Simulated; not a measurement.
**H_i (antibonding, by N) (0) in a 72-atom cell of GaN (P6_3mc)**

One charge state (0) of a hydrogen interstitial in GaN (P6_3mc), run in a cell of 72 host atoms with 1 H put in.

Calculated with an electronic-structure code; plane-wave PAW DFT, r2SCAN; relaxation and single points of a defect supercell.

## (1) The structure

The cell holds 73 atoms: 36 Ga, 36 N and 1 H. Its edges and angles: a = 9.407 Å, b = 9.407 Å, c = 10.212 Å, α = 90.0°, β = 90.0°, γ = 120.0°. It derives from GaN (space group P6_3mc). Nearest the centre at fractional (0.614, 0.562, 0.405): H73 at 0.00 Å, N35 at 1.01 Å, Ga58 at 1.84 Å, Ga34 at 1.84 Å, Ga33 at 1.86 Å, N67 at 2.38 Å, N43 at 2.38 Å, N60 at 2.72 Å.

Structure file:

```xyz
73
Lattice="9.4066 0.0000 0.0000 -4.7033 8.1463 0.0000 0.0000 0.0000 10.2121" Properties=species:S:1:pos:R:3 pbc="T T T"
Ga    1.5678    0.9051    2.5485
Ga    0.0000    1.8103    5.1015
N     1.5678    0.9051    4.4724
N     0.0000    1.8103    1.9193
Ga    1.5678    0.9051    7.6545
Ga    0.0000    1.8103   10.2076
N     1.5678    0.9051    9.5785
N     0.0000    1.8103    7.0254
Ga    0.0000    3.6206    2.5485
Ga   -1.5678    4.5257    5.1015
N     0.0000    3.6206    4.4724
N    -1.5678    4.5257    1.9193
Ga    0.0000    3.6206    7.6545
Ga   -1.5678    4.5257   10.2076
N     0.0000    3.6206    9.5785
N    -1.5678    4.5257    7.0254
Ga   -1.5678    6.3360    2.5485
Ga   -3.1355    7.2412    5.1015
N    -1.5678    6.3360    4.4724
N    -3.1355    7.2412    1.9193
Ga   -1.5678    6.3360    7.6545
Ga   -3.1355    7.2412   10.2076
N    -1.5678    6.3360    9.5785
N    -3.1355    7.2412    7.0254
Ga    4.7033    0.9051    2.5485
Ga    3.1355    1.8103    5.1015
N     4.7033    0.9051    4.4724
N     3.1355    1.8103    1.9193
Ga    4.7033    0.9051    7.6545
Ga    3.1355    1.8103   10.2076
N     4.7033    0.9051    9.5785
N     3.1355    1.8103    7.0254
Ga    3.1355    3.6206    2.5485
Ga    1.5678    4.5257    5.1015
N     3.1355    3.6206    4.4724
N     1.5678    4.5257    1.9193
Ga    3.1355    3.6206    7.6545
Ga    1.5678    4.5257   10.2076
N     3.1355    3.6206    9.5785
N     1.5678    4.5257    7.0254
Ga    1.5678    6.3360    2.5485
Ga    0.0000    7.2412    5.1015
N     1.5678    6.3360    4.4724
N     0.0000    7.2412    1.9193
Ga    1.5678    6.3360    7.6545
Ga    0.0000    7.2412   10.2076
N     1.5678    6.3360    9.5785
N     0.0000    7.2412    7.0254
Ga    7.8388    0.9051    2.5485
Ga    6.2710    1.8103    5.1015
N     7.8388    0.9051    4.4724
N     6.2710    1.8103    1.9193
Ga    7.8388    0.9051    7.6545
Ga    6.2710    1.8103   10.2076
N     7.8388    0.9051    9.5785
N     6.2710    1.8103    7.0254
Ga    6.2710    3.6206    2.5485
Ga    4.7033    4.5257    5.1015
N     6.2710    3.6206    4.4724
N     4.7033    4.5257    1.9193
Ga    6.2710    3.6206    7.6545
Ga    4.7033    4.5257   10.2076
N     6.2710    3.6206    9.5785
N     4.7033    4.5257    7.0254
Ga    4.7033    6.3360    2.5485
Ga    3.1355    7.2412    5.1015
N     4.7033    6.3360    4.4724
N     3.1355    7.2412    1.9193
Ga    4.7033    6.3360    7.6545
Ga    3.1355    7.2412   10.2076
N     4.7033    6.3360    9.5785
N     3.1355    7.2412    7.0254
H     3.1355    4.5773    4.1401
```

Known beforehand: the electronic dielectric constant, (5.83, 5.83, 6.02), and the static one, (10.10, 10.10, 11.19), computed on the host (DFPT, PBEsol, on the r2SCAN cell), and a cell off the functional's own equilibrium shifts the ionic part.

The relaxed host is scaled by −1.5 % along all axes; the dielectric constants are those of the unstrained host.

The cell's shortest repeat is 9.4 Å.

Spin is on, and the cell's moment is fixed at 1 μB.

## (2) Relaxing the atoms, r2SCAN

Each atom starts 0.05 Å or so off its site in a random direction: a symmetric start keeps its symmetry, and would miss off-centre moves and Jahn–Teller distortions. Forces are taken at one point at (¼, ¼, ¼). The electron count is odd, so at least one spin is unpaired; this run locks the moment at 1 μB.

q0_M1.relax/input.yaml reads:

```yaml
crystal:
  lattice:
    - [9.40657037, 0.0, 0.0]
    - [-4.70328518, 8.1463289, 0.0]
    - [0.0, 0.0, 10.21214828]
  atoms:
    - { symbol: Ga, position: [0.22222222, 0.11111111, 0.24955312] }
    - { symbol: Ga, position: [0.11111111, 0.22222222, 0.49955312] }
    - { symbol: "N", position: [0.22222222, 0.11111111, 0.43794688] }
    - { symbol: "N", position: [0.11111111, 0.22222222, 0.18794688] }
    - { symbol: Ga, position: [0.22222222, 0.11111111, 0.74955312] }
    - { symbol: Ga, position: [0.11111111, 0.22222222, 0.99955312] }
    - { symbol: "N", position: [0.22222222, 0.11111111, 0.93794688] }
    - { symbol: "N", position: [0.11111111, 0.22222222, 0.68794688] }
    - { symbol: Ga, position: [0.22222222, 0.44444444, 0.24955312] }
    - { symbol: Ga, position: [0.11111111, 0.55555556, 0.49955312] }
    - { symbol: "N", position: [0.22222222, 0.44444444, 0.43794688] }
    - { symbol: "N", position: [0.11111111, 0.55555556, 0.18794688] }
    - { symbol: Ga, position: [0.22222222, 0.44444444, 0.74955312] }
    - { symbol: Ga, position: [0.11111111, 0.55555556, 0.99955312] }
    - { symbol: "N", position: [0.22222222, 0.44444444, 0.93794688] }
    - { symbol: "N", position: [0.11111111, 0.55555556, 0.68794688] }
    - { symbol: Ga, position: [0.22222222, 0.77777778, 0.24955312] }
    - { symbol: Ga, position: [0.11111111, 0.88888889, 0.49955312] }
    - { symbol: "N", position: [0.22222222, 0.77777778, 0.43794688] }
    - { symbol: "N", position: [0.11111111, 0.88888889, 0.18794688] }
    - { symbol: Ga, position: [0.22222222, 0.77777778, 0.74955312] }
    - { symbol: Ga, position: [0.11111111, 0.88888889, 0.99955312] }
    - { symbol: "N", position: [0.22222222, 0.77777778, 0.93794688] }
    - { symbol: "N", position: [0.11111111, 0.88888889, 0.68794688] }
    - { symbol: Ga, position: [0.55555556, 0.11111111, 0.24955312] }
    - { symbol: Ga, position: [0.44444444, 0.22222222, 0.49955312] }
    - { symbol: "N", position: [0.55555556, 0.11111111, 0.43794688] }
    - { symbol: "N", position: [0.44444444, 0.22222222, 0.18794688] }
    - { symbol: Ga, position: [0.55555556, 0.11111111, 0.74955312] }
    - { symbol: Ga, position: [0.44444444, 0.22222222, 0.99955312] }
    - { symbol: "N", position: [0.55555556, 0.11111111, 0.93794688] }
    - { symbol: "N", position: [0.44444444, 0.22222222, 0.68794688] }
    - { symbol: Ga, position: [0.55555556, 0.44444444, 0.24955312] }
    - { symbol: Ga, position: [0.44444444, 0.55555556, 0.49955312] }
    - { symbol: "N", position: [0.55555556, 0.44444444, 0.43794688] }
    - { symbol: "N", position: [0.44444444, 0.55555556, 0.18794688] }
    - { symbol: Ga, position: [0.55555556, 0.44444444, 0.74955312] }
    - { symbol: Ga, position: [0.44444444, 0.55555556, 0.99955312] }
    - { symbol: "N", position: [0.55555556, 0.44444444, 0.93794688] }
    - { symbol: "N", position: [0.44444444, 0.55555556, 0.68794688] }
    - { symbol: Ga, position: [0.55555556, 0.77777778, 0.24955312] }
    - { symbol: Ga, position: [0.44444444, 0.88888889, 0.49955312] }
    - { symbol: "N", position: [0.55555556, 0.77777778, 0.43794688] }
    - { symbol: "N", position: [0.44444444, 0.88888889, 0.18794688] }
    - { symbol: Ga, position: [0.55555556, 0.77777778, 0.74955312] }
    - { symbol: Ga, position: [0.44444444, 0.88888889, 0.99955312] }
    - { symbol: "N", position: [0.55555556, 0.77777778, 0.93794688] }
    - { symbol: "N", position: [0.44444444, 0.88888889, 0.68794688] }
    - { symbol: Ga, position: [0.88888889, 0.11111111, 0.24955312] }
    - { symbol: Ga, position: [0.77777778, 0.22222222, 0.49955312] }
    - { symbol: "N", position: [0.88888889, 0.11111111, 0.43794688] }
    - { symbol: "N", position: [0.77777778, 0.22222222, 0.18794688] }
    - { symbol: Ga, position: [0.88888889, 0.11111111, 0.74955312] }
    - { symbol: Ga, position: [0.77777778, 0.22222222, 0.99955312] }
    - { symbol: "N", position: [0.88888889, 0.11111111, 0.93794688] }
    - { symbol: "N", position: [0.77777778, 0.22222222, 0.68794688] }
    - { symbol: Ga, position: [0.88888889, 0.44444444, 0.24955312] }
    - { symbol: Ga, position: [0.77777778, 0.55555556, 0.49955312] }
    - { symbol: "N", position: [0.88888889, 0.44444444, 0.43794688] }
    - { symbol: "N", position: [0.77777778, 0.55555556, 0.18794688] }
    - { symbol: Ga, position: [0.88888889, 0.44444444, 0.74955312] }
    - { symbol: Ga, position: [0.77777778, 0.55555556, 0.99955312] }
    - { symbol: "N", position: [0.88888889, 0.44444444, 0.93794688] }
    - { symbol: "N", position: [0.77777778, 0.55555556, 0.68794688] }
    - { symbol: Ga, position: [0.88888889, 0.77777778, 0.24955312] }
    - { symbol: Ga, position: [0.77777778, 0.88888889, 0.49955312] }
    - { symbol: "N", position: [0.88888889, 0.77777778, 0.43794688] }
    - { symbol: "N", position: [0.77777778, 0.88888889, 0.18794688] }
    - { symbol: Ga, position: [0.88888889, 0.77777778, 0.74955312] }
    - { symbol: Ga, position: [0.77777778, 0.88888889, 0.99955312] }
    - { symbol: "N", position: [0.88888889, 0.77777778, 0.93794688] }
    - { symbol: "N", position: [0.77777778, 0.88888889, 0.68794688] }
    - { symbol: H, position: [0.614274, 0.561881, 0.405413] }
  host:
    repeats: [3, 3, 2]
    atoms:
      - { symbol: Ga, position: [0.66666667, 0.33333333, 0.49910624] }
      - { symbol: Ga, position: [0.33333333, 0.66666667, 0.99910624] }
      - { symbol: "N", position: [0.66666667, 0.33333333, 0.87589376] }
      - { symbol: "N", position: [0.33333333, 0.66666667, 0.37589376] }
basis:
  ecutwfc: 500
  xc_grid: 2
hamiltonian:
  xc: r2scan
  pseudopotentials: { kind: paw, paw: { folder: soft_1 } }
kpoints:
  mp_grid: { grid: [1, 1, 1], shift: [0.25, 0.25, 0.25] }
magnetization:
  spin_polarized: true
  initial_magnetization: 1
  spin_locking: { lock_magnetization: hard }
scf:
  occupations: { method: fixed }
  max_iter: 100
output:
  forces: true
  charged_corrections:
    epsilon: [5.83, 5.83, 6.02]
    static_epsilon: [10.1, 10.1, 11.19]
    defect_position: [0.614274, 0.561881, 0.405413]
relax:
  f_tol: 0.02
  max_steps: 80
  random_displacement: { amplitude: 0.05, seed: 7886 }
checkpoint:
  write: "../q0_M1.relax.run"
  compress: false
  write_wavefunctions: true
  write_every: 100000
```

The run is started by

```console
> dft run input.yaml --threads 8 --pin off --max-ram 15073MiB --backend cpu --events-out ev --progress --plain --runs-dir out
```

Numbers of over 12 decimals in the logs are rounded to 6 here.

The log of the run:

```text
[... repeated set-up lines and file paths are left out, and long positions are rounded to six places ...]
Warning: This run holds its total moment fixed (magnetization.spin_locking.lock_magnetization: hard) and mixes its density by anderson or broyden (scf.mixing.algorithm, typed or taken by auto). [...]
Engine: dft, aarch64-unknown-linux-gnu
Pseudopotentials: kind: paw
Pseudopotential: Ga, paw, valence charge 13, recommended cutoff 500 eV (meta_gga), soft_1/Ga.paw
Pseudopotential: N, paw, valence charge 5, recommended cutoff 500 eV (meta_gga), soft_1/N.paw
Pseudopotential: H, paw, valence charge 1, recommended cutoff 500 eV (meta_gga), soft_1/H.paw
Functional definition: r2SCAN
  parameter k0 = 0.174
  parameter k1 = 0.065
  parameter a1 = 4.9479
  exchange = r2scan_x(k0 = k0, k1 = k1, a1 = a1)
  correlation = r2scan_c
Crystal: 73 atoms, lattice volume = 782.547 Å³
Basis set: ecut = 500 eV, 19861 PW (Γ), exchange–correlation on 144×144×150 points (8 copies of the dense FFT grid, shifted against one another)
Bands: 398, of which v1, the nominal top of the filled ones, is band 325 counted from 1 (324 counted from 0)
Symmetry: 1 space group operations
k-points: 1
Non-local potential: Ga, projectors of the file, l = 0: 2, l = 1: 2, l = 2: 3, l = 3: 1
Non-local potential: N, projectors of the file, l = 0: 2, l = 1: 2, l = 2: 1
Non-local potential: H, projectors of the file, l = 0: 2, l = 1: 1
PAW form: soft (Blöchl's): semilocal exchange-correlation on the pseudo side does not see the compensation charge
PAW frozen core: Ga, regenerated for the run's functional (the file was generated under x = pbe(κ = 0.804, μ = 0.219515), c = pbe(β = 0.066725))
PAW frozen core: N, regenerated for the run's functional (the file was generated under x = pbe(κ = 0.804, μ = 0.219515), c = pbe(β = 0.066725))
PAW one-centre angular grid: Ga, 590 points (default); XC on 160 Gauss nodes
PAW one-centre angular grid: N, 302 points (default); XC on 160 Gauss nodes
PAW one-centre angular grid: H, 302 points (default); XC on 160 Gauss nodes
Initial density: superposition of atomic densities (chi_scale 0.1, normalization cell, long waves kept (reshape's long-wave potential 0.03 eV rms))
Starting moments: Σ|m| = 1 μB on 73 of 73 sites
Initial wavefunctions: pseudopotential atomic-orbital guess
Functional: x = r2scan, c = r2scan; τ floored in thin density (d = 2e-4 eV/Å³)
SCF iter   1: F=—  HF=-150378.229739 eV  |F-HF|=—  |Δ(HF+E_count)|=         —  Δρ=6.18e-2 (↑6.01e-2 ↓6.18e-2)  dr2=9.60e1  dr2_τ=2.94e0  dr2_m=2.21e-2  M=1.000 μB ∫|m|=1.032 μB  β_m=1.20  ethr=3.10e-3  ⟨swp⟩=4.0  Hψ=2138  notcnv=0  defer=140
preconditioner: auto → Resta (q_TF=auto, 2.645 Å⁻¹)  ε∞=4.4  [insulator: Δε(μ)=0.742 eV  Ē_g=18.275 eV  n_scr=236 (ndim 8)  ℏωp=33.8 eV  f_vac=0.000  ε∞_Penn≈4.4]
spin=Collinear: Resta preconditioning applied to the charge; magnetization (m = ρ↑ − ρ↓) channel mixes plain (no charge-response kernel on spin).
SCF iter   2: F=—  HF=-150362.168025 eV  |F-HF|=—  |Δ(HF+E_count)|=    1.61e1  Δρ=3.87e-2 (↑3.87e-2 ↓3.82e-2)  dr2=3.41e1  dr2_τ=1.41e-1  dr2_m=5.04e-3  M=1.000 μB ∫|m|=1.099 μB  β_m=1.20  ethr=3.10e-3  ⟨swp⟩=2.0  Hψ=1521  notcnv=0  defer=134  κ⁻¹=1.0e0(r=1)
SCF iter   3: F=—  HF=-150359.375627 eV  |F-HF|=—  |Δ(HF+E_count)|=    2.79e0  Δρ=1.75e-2 (↑1.74e-2 ↓1.75e-2)  dr2=5.29e0  dr2_τ=3.09e-2  dr2_m=5.77e-3  M=1.000 μB ∫|m|=1.201 μB  β_m=1.20  ethr=3.10e-3  ⟨swp⟩=2.5  Hψ=1325  notcnv=0  defer=137  κ⁻¹=7.5e-2(r=2)
SCF iter   4: F=—  HF=-150359.410403 eV  |F-HF|=—  |Δ(HF+E_count)|=   3.48e-2  Δρ=1.03e-2 (↑1.03e-2 ↓1.01e-2)  dr2=1.88e0  dr2_τ=1.67e-2  dr2_m=7.39e-4  M=1.000 μB ∫|m|=1.185 μB  β_m=1.20  ethr=8.16e-4  ⟨swp⟩=2.0  Hψ=1306  notcnv=0  defer=142  κ⁻¹=9.4e-3(r=3)
SCF iter   5: F=—  HF=-150359.302762 eV  |F-HF|=—  |Δ(HF+E_count)|=   1.08e-1  Δρ=2.83e-3 (↑2.83e-3 ↓2.29e-3)  dr2=1.24e-1  dr2_τ=1.18e-3  dr2_m=7.30e-3  M=1.000 μB ∫|m|=1.137 μB  β_m=1.20  ethr=2.90e-4  ⟨swp⟩=3.0  Hψ=1320  notcnv=0  defer=143  κ⁻¹=5.1e-4(r=4)
SCF iter   6: F=—  HF=-150359.349619 eV  |F-HF|=—  |Δ(HF+E_count)|=   4.69e-2  Δρ=1.95e-3 (↑1.95e-3 ↓1.87e-3)  dr2=8.23e-2  dr2_τ=4.28e-4  dr2_m=6.32e-4  M=1.000 μB ∫|m|=1.133 μB  β_m=1.20  ethr=1.92e-5  ⟨swp⟩=4.0  Hψ=1641  notcnv=0  defer=143  κ⁻¹=1.9e-4(r=5)
SCF iter   7: F=—  HF=-150359.372447 eV  |F-HF|=—  |Δ(HF+E_count)|=   2.28e-2  Δρ=1.15e-3 (↑1.15e-3 ↓9.20e-4)  dr2=1.75e-2  dr2_τ=1.38e-4  dr2_m=5.73e-4  M=1.000 μB ∫|m|=1.134 μB  β_m=1.20  ethr=1.27e-5  ⟨swp⟩=3.5  Hψ=1429  notcnv=0  defer=143  κ⁻¹=1.2e-4(r=6)
SCF iter   8: F=—  HF=-150359.381665 eV  |F-HF|=—  |Δ(HF+E_count)|=   9.22e-3  Δρ=7.43e-4 (↑7.43e-4 ↓6.91e-4)  dr2=9.62e-3  dr2_τ=5.24e-5  dr2_m=1.87e-4  M=1.000 μB ∫|m|=1.139 μB  β_m=1.20  ethr=2.70e-6  ⟨swp⟩=2.5  Hψ=1419  notcnv=0  defer=143  κ⁻¹=2.6e-5(r=7)
SCF iter   9: F=—  HF=-150359.383082 eV  |F-HF|=—  |Δ(HF+E_count)|=   1.42e-3  Δρ=2.28e-4 (↑2.28e-4 ↓1.94e-4)  dr2=6.77e-4  dr2_τ=6.83e-6  dr2_m=6.40e-5  M=1.000 μB ∫|m|=1.144 μB  β_m=1.20  ethr=1.48e-6  ⟨swp⟩=2.5  Hψ=1383  notcnv=0  defer=143  κ⁻¹=9.2e-6(r=8)
[...]
relax step   5: F+E_penalty+E_count = -150363.08962124 eV  Δ(F+E_penalty+E_count) = -3.487e-1 eV  max|allowed force component| = 1.350e0 eV/Å  Δτ_max = 0.1950 Å  (7 SCF iters, dr2 threshold 1.00e-4 eV, accepted)
relax step   6: F+E_penalty+E_count = -150363.40632956 eV  Δ(F+E_penalty+E_count) = -3.167e-1 eV  max|allowed force component| = 5.596e-1 eV/Å  Δτ_max = 0.2000 Å  (8 SCF iters, dr2 threshold 1.00e-4 eV, accepted)
relax step   7: F+E_penalty+E_count = -150363.48567382 eV  Δ(F+E_penalty+E_count) = -7.934e-2 eV  max|allowed force component| = 2.788e-1 eV/Å  Δτ_max = 0.2000 Å  (7 SCF iters, dr2 threshold 5.38e-5 eV, accepted)
relax step   8: F+E_penalty+E_count = -150363.50473005 eV  Δ(F+E_penalty+E_count) = -1.906e-2 eV  max|allowed force component| = 2.344e-2 eV/Å  Δτ_max = 0.0997 Å  (7 SCF iters, dr2 threshold 1.34e-5 eV, accepted)
[...]
relax step   9: F+E_penalty+E_count = -150363.50490424 eV  Δ(F+E_penalty+E_count) = -1.742e-4 eV  max|allowed force component| = 1.571e-2 eV/Å  Δτ_max = 0.0078 Å  (7 SCF iters, accepted)
NSCF: frozen V_eff on 1 k-points
the band table was solved once a step of the walk had ended and its energy, with any forces and stress, was formed, with the checks that follow a solve (3017 applications of the Hamiltonian). They found nothing against the state; [...]
iter 1 solved again at ethr=1.30e-11 eV; its pass at ethr=3.10e-3 eV (dr2=8.46e-8 eV) is discarded
SCF iter   1: F=—  HF=-150363.504904 eV  |F-HF|=—  |Δ(HF+E_count)|=         —  Δρ=1.83e-6 (↑1.81e-6 ↓1.83e-6)  dr2=8.44e-8  dr2_τ=8.12e-10  dr2_m=5.98e-10  M=1.000 μB ∫|m|=1.149 μB  β_m=1.20  ethr=1.30e-11  ⟨swp⟩=1.0  Hψ=2210  notcnv=0
SCF iter   2: F=-150363.504904 eV  HF=-150363.504904 eV  |F-HF|=4.16e-8  |Δ(HF+E_count)|=   3.86e-8  Δρ=1.19e-6 (↑1.18e-6 ↓1.19e-6)  dr2=3.74e-8  dr2_τ=2.53e-10  dr2_m=2.63e-11  M=1.000 μB ∫|m|=1.149 μB  ethr=1.30e-11  ⟨swp⟩=2.5  Hψ=1518  notcnv=0
SCF 10 converged in 2 iterations: F = -150363.504904 eV  dr2 = 3.74e-8
NSCF: frozen V_eff on 1 k-points
the band table was solved once a step of the walk had ended and its energy, with any forces and stress, was formed, with the checks that follow a solve (2256 applications of the Hamiltonian). They found nothing against the state; [...]
SCF converged after 2 iterations
Stability not checked: this state was not tested for a lower state beside it, because the mixer in use, unlike msr1, does not test its closes by its own steps (another_mixer; see scf.mixing.algorithm and scf.lower_state_search)
Magnetization: 1.0000 μB (325.0000 up, 324.0000 down)
Absolute magnetization: 1.1532 μB (∫|ρ↑−ρ↓|, with the PAW one-centre terms)
Spin contamination: 0.0050 ħ² per cell (⟨S²⟩ above its minimum at these occupations)
Per-site moments (μB) at R_I (Å): [(-9.197374347008198e-5, 0.790266), (-7.159096285486809e-5, 0.790129), (0.00672232, 0.789284), [... 70 left out ...]
Free energy (F): -150363.504904 eV
Harris-Foulkes:  -150363.504904 eV  (|F-HF|=4.16e-8)
Internal energy: -150363.504904 eV  (E = F + TS)
E sigma→0 (E₀):  -150363.504904 eV
Fermi energy:    10.423908 (↑ 10.423908, ↓ 9.866797) eV
--- Per-component energies (eV) ---
  E_band       = -121.098758
  E_kinetic    = 8744.705147
  E_local      = -49606.336075  (includes V_loc(G=0)·N_el)
  E_nonlocal   = -1902.517361
  E_hartree    = 31871.138980
  E_xc         = -4207.405786
  E_vxc        = -5091.617189  (∫ρ·V_xc dr)
  E_paw        = -77098.364134  (= ΣΔE_a)
  E_vpaw       = -16284.215242  (= ΣTr[D̂ρ^β])
  E_aug_tail   = 0.000861  (compensation charges beyond the density's cutoff)
  E_vtau       = 276.603259  (kinetic-family band-sum trace: ∫τ·v_τ [+ j·A + Jᵃ·Aᵃ] dr)
  E_ewald      = -58140.151850
  E_core_change = -24.574685  (= ΣΔE_core)
  E_smearing   = -0.000000  (= −TS)
  E_closure    = -0.000000  (closes the sum)
  Σ components = -150363.504904   (vs F -150363.504904, Δ=0.00e0)
--- Forces (eV/Å), atoms counted from 1 ---
  atom   1  Ga     0.00662264    -0.00123694     0.00437227
  atom   2  Ga     0.00281030    -0.00543844    -0.00314463
  [... 30 atoms left out ...]
  atom  33  Ga     0.00502403    -0.00533485     0.01570347
  atom  34  Ga     0.01552686    -0.00162402    -0.00465623
  atom  35  N      0.00002866     0.00089735    -0.00065268
  atom  36  N     -0.00904753     0.00013483    -0.01129755
  [... 6 atoms left out ...]
  atom  43  N     -0.00128049     0.00271675    -0.00222652
  [... 14 atoms left out ...]
  atom  58  Ga    -0.01331264    -0.00317363    -0.00591810
  [... 1 atom left out ...]
  atom  60  N      0.00943159    -0.00146265    -0.01145542
  [... 5 atoms left out ...]
  atom  66  Ga     0.00064684    -0.00567298    -0.00236144
  atom  67  N     -0.00240489     0.00312743    -0.00155345
  [... 5 atoms left out ...]
  atom  73  H     -0.00156800    -0.00170362     0.00392577
  max |Σ_I F_I| component: 9.26e-3 eV/Å
--- Band table (eV) ---
  k-point 0 ↑: bands = ["-6.7992", "-6.5639", "-6.5477", "-6.4772", [... 390 left out ...] "19.6145", "19.7704", "19.9197", "20.0664"]
  k-point 0 ↓: bands = ["-6.7800", "-6.5404", "-6.5356", "-6.4612", [... 390 left out ...] "19.6283", "19.7883", "19.9344", "20.0819"]
--- Relaxed structure (9 steps of the walk, 9 accepted, 0 SCFs on fresh bases) ---
  F+E_penalty+E_count = -150363.50490424 eV   max|allowed force component| = 1.571e-2 eV/Å
  atoms:
    - { symbol: Ga, position: [0.221642, 0.109563, 0.250294] }
    - { symbol: Ga, position: [0.110171, 0.221070, 0.500159] }
    [... 30 atoms left out ...]
    - { symbol: Ga, position: [0.555489, 0.444048, 0.249836] }
    - { symbol: Ga, position: [0.442821, 0.554164, 0.500927] }
    - { symbol: N, position: [0.553362, 0.440870, 0.440518] }
    - { symbol: N, position: [0.440915, 0.552489, 0.186342] }
    [... 6 atoms left out ...]
    - { symbol: N, position: [0.553369, 0.777798, 0.440361] }
    [... 14 atoms left out ...]
    - { symbol: Ga, position: [0.777225, 0.554161, 0.500996] }
    [... 1 atom left out ...]
    - { symbol: N, position: [0.778577, 0.552626, 0.186447] }
    [... 5 atoms left out ...]
    - { symbol: Ga, position: [0.777078, 0.888324, 0.500926] }
    - { symbol: N, position: [0.890498, 0.777934, 0.440535] }
    [... 5 atoms left out ...]
    - { symbol: H, position: [0.666225, 0.665229, 0.331954] }
```

The job ended after 4.6 min (8 threads of Arm Neoverse V2, shared host; peak memory 4.8 GiB; 35 min of CPU time).

(Part 1 of 2 ends here.)

[Logs are printed without paths, hosts, clocks, repeated set-up lines and the standing remarks that a program may print on its own settings, such as how far it seeks lower states.]

[Hosts, paths, dates, database ids (printed as entryN), source tags and the programs' standing remarks are cut or masked in the printed files.]

[A defect's name tells the site on which it was built; relaxed atoms can leave that site.]

[For some hosts the program warned that the k-mesh of the response run may be too coarse for force constants and the static dielectric constant; such warnings are not shown here.]
